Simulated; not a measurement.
# Static equation of state of P3_121 (COD entry) BeF2, displaced supercell (162 atoms)

The cell holds 162 atoms: 54 Be and 108 F. Its edges and angles: a = 14.514 Å, b = 14.514 Å, c = 10.591 Å, α = 90.0°, β = 90.0°, γ = 120.0°. It derives from BeF2 (P3_121, COD entry), repeated 3×3×2. The starting structure: P3_121 (COD entry) BeF2 (cell 4.688, 4.688, 5.185, 90, 90, 120), 3 x 3 x 2 conventional cells, isotropic strain +1 %; every coordinate displaced by a Gaussian of 0.07 Å.

Calculated with an electronic-structure code: Kohn-Sham DFT, PBE, PAW (set soft_2), plane waves; cutoff 420 eV, Γ point, fixed occupations. Cell and atoms were relaxed first, to V0 = 11.927 Å³ an atom at a residual P0 = 0.025 GPa. The cell was then scaled evenly, and the atoms were relaxed at each volume.

| volume (Å³/atom) | pressure (GPa) |
| --- | --- |
| 10.734 | ? |
| 11.211 | 1.327 |
| 11.569 | 0.6726 |
| 12.284 | -0.5669 |
| 12.642 | -1.362 |

Task: Fit the third-order Birch–Murnaghan equation to the rows given and extrapolate to the withheld row.

**Working.**

Take the Eulerian strain f = ½[(V0/V)^(2/3) − 1] and the normalised pressure F = (P − P0) / [3f(1 + 2f)^(5/2)]. The third-order Birch–Murnaghan equation is then the line F = B0 + (3/2)B0(B′ − 4) f, so u = f and v = F.

```
      u = f  v = F (GPa)
  0.0210565      18.5825
  0.0102568      19.9996
-0.00975661      21.2494
 -0.0190504      26.7404
```

With n = 4: mean u = 6.2658e-4, mean v = 21.6430, Σ(u − ū)² = 0.0010051, Σ(u − ū)(v − v̄) = -0.17457. Slope b = -0.17457 / 0.0010051 = -173.68; intercept a = v̄ − b ū = 21.752.

So B0 = a = 21.8 GPa and B′ = 4 + 2b/(3a) = -1.32. At the withheld volume f = 0.03638, F = a + b f = 15.43 GPa, and P = P0 + 3f(1 + 2f)^(5/2) F.

Prediction at 10.734: 2.033 GPa. The run gave 2.468 GPa, so the fit is low by 0.44 GPa (18 % of the value).

B′ = -1.3 lies outside the range of 3 to 6 that is common for dense crystals. The series isn't one smooth equation of state: even a line fitted to all rows, the withheld one included, misses F by up to 9.6 %. B0 and B′ are then only the numbers of this fit, not moduli of the material. Among the rows given, the largest miss of the fit is at 12.642, by 0.087 GPa (2.3 % of the range of the table).

Limits: Static cells at zero temperature; the cell shape is held. The program notes that the SCF threshold of these relaxations is loose for the stress. Only the Γ point is sampled, in a cell whose shortest periodic width is 11 Å.

Measured cost of this study's runs, whether or not they are used above (PBE, BeF2, 162 atoms, k-mesh 1×1×1, cutoff 420 eV), all on 4 threads of Intel Xeon Platinum 8488C (Sapphire Rapids), shared host:

| run | runs | wall time |
| --- | --- | --- |
| SCF and DOS | 1 | 28 s |
| relaxation of atoms | 5 | 61 to 75 s each |

[Logs are printed without paths, hosts, clocks, repeated set-up lines and the standing remarks that a program may print on its own settings, such as how far it seeks lower states.]

[Hosts, paths, dates, database ids (printed as entryN), source tags and the programs' standing remarks are cut or masked in the printed files.]
